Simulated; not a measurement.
# O_i (8-fold void) in Na2WO4 (Fd-3m), charge −2, part 2 of 2

Wanted: the geometry of O_i (8-fold void) at charge −2 in Na2WO4 (Fd-3m), and the states that it brings. We take a cell of 56 host atoms with 1 O put in.

Plane-wave PAW DFT, PBEsol and r2SCAN; relaxation and single points of a defect supercell at fixed charge in a uniform background.

So far: The structure; Relaxing the atoms, PBEsol.

**3. Single point**

Level of this step: plane-wave PAW DFT, PBEsol; single point of a charged defect supercell on the structure relaxed with PBEsol.

Defect states can disperse in a cell of this size, so the energy is taken again at a 2×2×2 shifted mesh, on the relaxed structure. This run also reports how far each state near the gap is spread.

The sampling is now a 2×2×2 shifted mesh.

The input, qm2.point/input.yaml:

```yaml
crystal:
  checkpoint: "../qm2.relax.run"
  host: checkpoint
total_charge: -2
basis:
  ecutwfc: 420
  xc_grid: 2
hamiltonian:
  xc: pbesol
kpoints:
  mp_grid: { grid: [2, 2, 2], shift: [0.5, 0.5, 0.5] }
scf:
  occupations: { method: fermi_dirac, width: 0.01 }
  max_iter: 60
output:
  forces: true
  eigenvalues: true
  charged_corrections:
    epsilon: 2.87
    static_epsilon: 6.09
    defect_position: [0.25, 0.25, 0.25]
  eigenstates: { localisation: true }
  populations: true
  band_densities: [{ bands: [v1, v1] }, { bands: [c1, c1] }]
  write_density: true
  write_potential: true
  volumetric_format: npy
checkpoint:
  read: "../qm2.relax.run"
  write: "../qm2.point.run"
  compress: false
  write_wavefunctions: false
  write_every: 100000
```

The run is started by

```bash
> dft run input.yaml --threads 4 --pin off --max-ram 7536MiB --backend cpu --events-out ev --progress --plain --runs-dir out
```

Numbers of over 12 decimals in the logs are rounded to 6 here.

The program printed:

```text
[...]
crystal.checkpoint: the structure is that of <dir>, a `relax` run, at its step 6: its result, under pbesol at a charge of -2 e; 57 atoms read, 0 with a starting moment; crystal.structure_sha256 for this input is
[...]
Crystal: 57 atoms, lattice volume = 755.835 Å³
Basis set: ecut = 420 eV, 14771 PW (Γ), exchange–correlation on 128×128×128 points (8 copies of the dense FFT grid, shifted against one another)
Bands: 285, of which v1, the nominal top of the filled ones, is band 228 counted from 1 (227 counted from 0)
Symmetry: 1 space group operations
[...]
k-points: 4 of 8 (time reversal used)
[...]
Stability of the state it starts from, as read at its close in the unpolarized treatment: not read negative (Ritz values of 1 − χ₀K, real part plus size of imaginary part, from 1.1 to 1.3, by its mixing steps under no symmetry)
[...]
iter 1 solved again at ethr=3.24e-7 eV; its pass at ethr=3.10e-3 eV (dr2=1.48e-3 eV) is discarded
[...]
SCF iter   8: F=-124193.184455 eV  HF=-124193.184455 eV  |F-HF|=2.10e-8  |Δ(HF+E_count)|=   1.51e-8  Δρ=2.57e-6  dr2=2.97e-8  ethr=2.19e-11  ⟨swp⟩=8.0  Hψ=5823  notcnv=0
SCF 1 converged in 8 iterations: F = -124193.184455 eV  dr2 = 2.97e-8
[...]
SCF converged after 8 iterations
Free energy (F): -124193.184455 eV
[...]
Internal energy: -124193.184455 eV  (E = F + TS)
E sigma→0 (E₀):  -124193.184455 eV
Fermi energy:    8.923645 eV
[...]
--- Forces (eV/Å), atoms counted from 1 ---
  atom   1  Na    -0.00025325    -0.00216034    -0.00123487
  atom   2  Na     0.00097802     0.00043545     0.00279438
  [... 2 atoms left out ...]
  atom   5  Na    -0.00125829     0.00039966     0.00031047
  [... 3 atoms left out ...]
  atom   9  Na    -0.00416365     0.00166771    -0.00191950
  [... 3 atoms left out ...]
  atom  13  Na    -0.00438824     0.00073728     0.00165926
  [... 24 atoms left out ...]
  atom  38  O      0.00390863     0.00331991     0.00241829
  [... 2 atoms left out ...]
  atom  41  O     -0.00972840     0.00674164     0.00644878
  [... 3 atoms left out ...]
  atom  45  O      0.00656985    -0.01342884     0.01000145
  [... 3 atoms left out ...]
  atom  49  O      0.01205916     0.01225790    -0.01589193
  [... 3 atoms left out ...]
  atom  53  O      0.02878863     0.03138409     0.03081893
  [... 3 atoms left out ...]
  atom  57  O     -0.00270061    -0.01571579    -0.01597424
  max |Σ_I F_I| component: 1.72e-4 eV/Å
--- Charged-cell corrections in eV (Makov–Payne, q = -2.000 e, ε = 2.870 of the electrons, 6.090 with the ions) ---
[...]
E_corr1          = +3.125568  (monopole, q²α_M/2εL)
  F Makov-Payne    = n/a  (the rows are of the electrons' constant alone; dft place-levels tells what screens the charge)
[...]
--- Band table (eV) ---
[...]
[... further k-points left out ...]
--- Löwdin populations: 57 sites ---
  site symbol       q [e]
     0     Na      8.2891
     1     Na      8.2733
  [... 2 atoms left out ...]
     4     Na      8.2891
  [... 3 atoms left out ...]
     8     Na      8.2891
  [... 3 atoms left out ...]
    12     Na      8.2891
  [... 24 atoms left out ...]
    37      O      6.7422
  [... 2 atoms left out ...]
    40      O      6.5677
  [... 3 atoms left out ...]
    44      O      6.5650
  [... 3 atoms left out ...]
    48      O      6.5648
  [... 3 atoms left out ...]
    52      O      6.5640
  [... 3 atoms left out ...]
    56      O      7.1523
  spilling = 0.004829 (of n_electrons = 456.000000)
--- Band densities, each state counted as filled ---
  window                                       electrons  max residual (eV)  cut levels
  bands: [v1, v1]                               2.000000             2.3e-9           0
  bands: [c1, c1]                               2.000000             3.0e-5           0
```

Wall time 51 s (4 threads of Arm Neoverse V2, shared host); peak memory 3.9 GiB.

In the SCF lines HF is the Harris–Foulkes energy and dr2 the Hartree energy of the density residual, in eV; the loop may stop once dr2 is under the threshold and the program's other checks hold. Hψ counts applications of the Hamiltonian.

Under PBEsol at a 2×2×2 shifted mesh the largest force component on this structure is 0.03 eV/Å.

States next to the filling edge at the first k-point, on the run's own zero (eigenstates.tsv). The participation number counts the atoms that a state is spread over, of 57; bands count from 0.

| spin | band | energy (eV) | occupation | participation | largest share on | share |
| --- | --- | --- | --- | --- | --- | --- |
| both | 222 | 4.459 | 2.00 | 10.9 | O53 | 0.20 |
| both | 223 | 4.462 | 2.00 | 11.8 | O53 | 0.19 |
| both | 224 | 4.471 | 2.00 | 12.7 | O49 | 0.13 |
| both | 225 | 8.386 | 2.00 | 1.7 | O57 | 0.76 |
| both | 226 | 8.394 | 2.00 | 1.7 | O57 | 0.75 |
| both | 227 | 8.399 | 2.00 | 1.7 | O57 | 0.76 |
| both | 228 | 9.441 | 0.00 | 10.0 | W19 | 0.17 |
| both | 229 | 9.464 | 0.00 | 8.6 | W19 | 0.29 |
| both | 230 | 9.465 | 0.00 | 8.7 | W18 | 0.25 |
| both | 231 | 9.513 | 0.00 | 10.2 | W19 | 0.23 |
| both | 232 | 9.513 | 0.00 | 10.1 | W18 | 0.20 |

Under PBEsol at the first k-point of a 2×2×2 shifted mesh, the highest filled state is spread over 2 of 57 atoms, and the lowest empty one, 1.04 eV above it, is spread over 10 of 57 atoms.

Löwdin populations of the atoms near the centre, and their excess over far atoms of the same element, which can also hold differences between inequivalent host sites (the log counts sites from 0):

| atom | distance from the centre (Å) | electrons | excess |
| --- | --- | --- | --- |
| O57 | 0.02 | 7.152 | 0.375 |
| Na13 | 2.01 | 8.289 | 0.016 |
| Na5 | 2.01 | 8.289 | 0.016 |
| Na9 | 2.02 | 8.289 | 0.016 |
| Na1 | 2.03 | 8.289 | 0.016 |
| O41 | 2.51 | 6.568 | -0.210 |
| O49 | 2.51 | 6.565 | -0.213 |
| O53 | 2.52 | 6.564 | -0.214 |

Smooth density of the highest filled band in the ac plane at fractional y = 0.250, through the centre, with atoms of W and O within 0.45 Å of it.

Ten steps, logarithmic in the rise over the least value, from '_' (0.0 Å⁻³) to '@' (1.4 Å⁻³), each cell a mean:
```
____________________________________________________
____________________________________________________
____________________________________________________
____________________________________________________
____________________________________________________
____________________________________________________
____________________________________________________
____________________________________________________
____________________________________________________
____________________________________________________
____________________________________________________
____________________________________________________
____________________________________________________
____________......__________________________________
__________..::--::..________________________________
________..--==++==--..______________________________
____..::--++##%%##==::..____________________________
____..--++%%@@@@##==::..____________________________
____..--**@@@@##++--::..____________________________
____..::==**##++--....______________________________
______..::----::..__________________________________
________........____________________________________
____________________________________________________
____________________________________________________
```
Columns run along a (9.1 Å), rows up along c (9.1 Å). Atoms in or near the plane, at fractional coordinates: W at (0.25, 0.75), W at (0.75, 0.25), O at (0.25, 0.25).

Smooth density of the lowest empty band in the ac plane at fractional y = 0.250, through the centre, with atoms of W and O within 0.45 Å of it.

Ten steps, logarithmic in the rise over the least value, from '0' (0.00 Å⁻³) to '9' (0.31 Å⁻³), each cell a mean:
```
00000000000000000000000000
00000233100000000000000000
00002566400000000000000000
00002799500000000000000000
00022698421000000000000000
00146666652000000000000000
00135687542000000000000000
00001799500000000000000000
00002687500000000000000000
00001354200000000000000000
00000111000000000000000000
00000000000000000000000000
00000000000000000000000000
00000000000000000000000000
00000000000000000013300000
00000000000000001226512100
00000000000000035766676420
00000000000000147996798630
00000000000000136986698520
00000000000000013536544310
00000000000000000025400000
00000000000000000011100000
00000000000000000000000000
00000000000000000000000000
```
Columns run along a (9.1 Å), rows up along c (9.1 Å). Atoms in or near the plane, at fractional coordinates: W at (0.25, 0.75), W at (0.75, 0.25), O at (0.25, 0.25).

Electrostatic potential energy in the ac plane at fractional y = 0.250, through the centre, with atoms of W and O within 0.45 Å of it. With pseudopotentials it is smooth inside the atoms' cores, unlike the true potential.

Ten even steps from '0' (-47 eV) to '9' (13 eV), each cell a mean:
```
99999999999999999999999999
99999999999999999999999999
99998888899999999999999999
99987544689999999999999999
99985100268999999999999999
99973000058999999999999999
99974000168999999999999999
99986312478999999999999999
99998766789999999999999999
99999988999999999999999999
99999999999999999999999999
99999999999999999999999999
99999999999999999999999999
99999999999999999999999999
99999999999999999888889999
99999999999999998754468999
99999745899999998510026899
99999412699999997300005899
99999523799999997400016899
99999978999999998631247899
99999999999999999876678999
99999999999999999998899999
99999999999999999999999999
99999999999999999999999999
```
Columns run along a (9.1 Å; values clipped at the 3rd and 97th percentile), rows up along c (9.1 Å). Atoms in or near the plane, at fractional coordinates: W at (0.25, 0.75), W at (0.75, 0.25), O at (0.25, 0.25).

**4. Single point, r2SCAN**

r2SCAN on the same structure is run to see how far the result rests on the functional, though not on the errors that semilocal functionals share; the sampling changes too, to one point at (¼, ¼, ¼), so differences hold both changes.

The sampling is now one point at (¼, ¼, ¼).

The input, qm2.r2scan/input.yaml:

```yaml
crystal:
  checkpoint: "../qm2.relax.run"
  host: checkpoint
total_charge: -2
basis:
  ecutwfc: 500
  xc_grid: 2
hamiltonian:
  xc: r2scan
kpoints:
  mp_grid: { grid: [1, 1, 1], shift: [0.25, 0.25, 0.25] }
scf:
  occupations: { method: fermi_dirac, width: 0.01 }
  max_iter: 60
output:
  forces: true
  eigenvalues: true
  charged_corrections:
    epsilon: 2.87
    static_epsilon: 6.09
    defect_position: [0.25, 0.25, 0.25]
checkpoint:
  write: "../qm2.r2scan.run"
  compress: false
  write_wavefunctions: false
  write_every: 100000
```

The program printed:

```text
[...]
Crystal: 57 atoms, lattice volume = 755.835 Å³
Basis set: ecut = 500 eV, 19213 PW (Γ), exchange–correlation on 144×144×144 points (8 copies of the dense FFT grid, shifted against one another)
Bands: 285, of which v1, the nominal top of the filled ones, is band 228 counted from 1 (227 counted from 0)
Symmetry: 1 space group operations
[...]
k-points: 1
[...]
SCF iter   1: F=—  HF=-125786.967239 eV  |F-HF|=—  |Δ(HF+E_count)|=         —  Δρ=2.00e-2  dr2=6.22e0  dr2_τ=3.26e0  ethr=1.77e-3  ⟨swp⟩=7.0  Hψ=1007  notcnv=0  defer=25
[...]
SCF iter   3: F=—  HF=-125786.199883 eV  |F-HF|=—  |Δ(HF+E_count)|=   1.23e-1  Δρ=4.54e-3  dr2=4.94e-1  dr2_τ=1.43e-2  ethr=2.11e-4  ⟨swp⟩=2.0  Hψ=412  notcnv=0  defer=28
[...]
Fermi energy:    9.018180 eV
[...]
--- Forces (eV/Å), atoms counted from 1 ---
  atom   1  Na     0.00578495    -0.00809802    -0.00766047
  atom   2  Na     0.00425205     0.00591547     0.00997137
  [... 2 atoms left out ...]
  atom   5  Na    -0.00748183     0.00715449    -0.00620288
  [... 3 atoms left out ...]
  atom   9  Na    -0.01039310    -0.00336332     0.00368674
  [... 3 atoms left out ...]
  atom  13  Na     0.00287072     0.00826837     0.00898511
  [... 24 atoms left out ...]
  atom  38  O     -0.06564263    -0.07817439    -0.06718872
  [... 2 atoms left out ...]
  atom  41  O      0.20294626    -0.20130915    -0.20214160
  [... 3 atoms left out ...]
  atom  45  O     -0.20439020     0.20171685    -0.20069441
  [... 3 atoms left out ...]
  atom  49  O     -0.19826038    -0.19885209     0.19955727
  [... 3 atoms left out ...]
  atom  53  O      0.20957908     0.21404690     0.21311216
  [... 3 atoms left out ...]
  atom  57  O      0.00977758    -0.00535221    -0.00611048
  max |Σ_I F_I| component: 4.43e-3 eV/Å
[...]
E_corr1          = +3.125568  (monopole, q²α_M/2εL)
[...]
--- Band table (eV) ---
[...]
[key lines of the parts left out:]
SCF converged after 12 iterations
Free energy (F): -125786.091789 eV
```

Elapsed: 26 s, on 4 threads; peak memory 1.9 GiB.

Under r2SCAN at one point at (¼, ¼, ¼) the largest force component on this structure is 0.21 eV/Å, so it isn't at rest in these settings. Filled and empty levels lie 1.05 eV apart, against 1.04 eV under PBEsol at the same k-points.

From the caveats of place-levels on the PBEsol run of this state at a 2×2×2 shifted mesh, each cut to its opening words:

- charge −2: it parts from the run that its charge is read beside by 2 carriers, of which the mean alone is read, by the spins about the atoms: that is narrow, but one of [...]
- charge −2: its alignment with the host at atomic sites is doubtful: the mean over the far sites moves by +0.2667 eV from their farther parts to their nearer, more than [...]

**5. What came out**

```
charge                                                                 : −2
total moment                                                           : none, the run has no spin polarisation
energy gained in the first finished relaxation of this state as set up : 3.99 eV, from the start as set up
largest displacement from the places given at the start (PBEsol)       : 0.36 Å
neighbours of O57 (PBEsol)                                             : Na 2.02, Na 2.02, Na 2.02, Na 2.02, O 2.50, O 2.51, O 2.51, O 2.52 Å
correction by place-levels, image charge and alignment (PBEsol)        : 0.95 eV
highest filled state at the first k-point                              : spread over 2 of 57 atoms
lowest empty state at the first k-point                                : 1.04 eV above it, spread over 10 of 57 atoms
```

**Reading.** At charge −2 the cell relaxes by 3.99 eV from its start (a figure that depends in part on that start) in its first finished relaxation; after the last one (PBEsol) atoms stand up to 0.36 Å from the places given at the start; at the first k-point the highest filled state is spread over 2 of 57 atoms and the lowest empty one lies 1.04 eV above it. place-levels (PBEsol) holds charge −2 at 0 μB (lowest) and 2 μB (1.17 eV over the lowest), and puts (−1/−2) at 4.58 eV above the valence top, with a gap of 4.98 eV. The energy fell by 3.992 eV from the randomly displaced start; against the sites as typed, O53 ends farthest off, by 0.36 Å, once the mean shift is taken out. Against a neutral run at the same places, place-levels reads the difference in charge as narrow (1.45 Å where it is widest against the cell, wide from 1.58 Å); the carrier so read can be that of either run. What this leaves open: PBEsol makes the gap too small and tends to spread out bound carriers; spin–orbit coupling, which can matter with heavy atoms, is left out.

[Logs are printed without paths, hosts, clocks, repeated set-up lines and the standing remarks that a program may print on its own settings, such as how far it seeks lower states.]

[Hosts, paths, dates, database ids (printed as entryN), source tags and the programs' standing remarks are cut or masked in the printed files.]

[A defect's name tells the site on which it was built; relaxed atoms can leave that site.]

[For some hosts the program warned that the k-mesh of the response run may be too coarse for force constants and the static dielectric constant; such warnings are not shown here.]
